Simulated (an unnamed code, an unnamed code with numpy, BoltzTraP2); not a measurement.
Records of electronic-structure calculations.

```
! title: ZnCdS2: polar coupling, polarons and model mobilities
! method: DFT PBEsol, scalar-relativistic, plane waves, PAW
! program: the unnamed code and the unnamed code with numpy post-processing
! settings of one run: cutoff 420 eV, 8×8×6 k-mesh, fixed occupations
! cost: 3 runs, 5.5 min in all on 2 threads of Arm Neoverse V2, shared host (the runs of this entry)
! notes: The continuum model cannot tell whether a carrier traps itself on a few atoms, as holes do in many halides and oxides. Two models stand side by side: the polaron model dresses the carrier and counts polar modes alone, while the relaxation-time model keeps the bare mass and adds acoustic and impurity scattering, so their mobilities need not agree. Hellwarth’s formula also reads low where kT is well under the phonon energy, by about 3kT/2ħω. These are closed-form models on parabolic, isotropic bands, good for trends. They leave out intervalley, optical deformation and piezoelectric scattering, so where polar coupling is weak the mobilities can be several times too high, for holes up to ten times. [rest of the remark cut]
! electron polaron: α = 0.384, binding 14.9 meV, Hellwarth mobility (polar modes) 649 cm²/Vs at 300 K
! hole polaron: α = 0.988, binding 38.7 meV, Hellwarth mobility (polar modes) 40 cm²/Vs at 300 K
! electron mobility, model, 300 K, 1e17 cm⁻³: 683 cm²/Vs
! hole mobility, model, 300 K, 1e17 cm⁻³: 55.3 cm²/Vs
! electron hydrogenic level: 20.8 meV, effective-mass donor or acceptor, conductivity mass and static constant
! electron bohr radius: 36.3 Å
! Fröhlich estimate of the gap shift: -52.9 meV, zero-point, weak-coupling estimate
CELL_PARAMETERS angstrom
3.92750 0.00000 0.00000
0.00000 3.92750 0.00000
0.00000 0.00000 5.65441
ATOMIC_POSITIONS crystal
Zn 0.00000 0.00000 0.50000
Cd 0.50000 0.50000 0.00000
S 0.50000 0.00000 0.27538
S 0.00000 0.50000 0.72462
```

[Launcher and loader lines and one remark on files are left out of these logs.]

[Logs are printed without paths, hosts, clocks, repeated set-up lines and the standing remarks that a program may print on its own settings, such as how far it seeks lower states.]

[Hosts, paths, dates, database ids (printed as entryN), source tags and the programs' standing remarks are cut or masked in the printed files.]
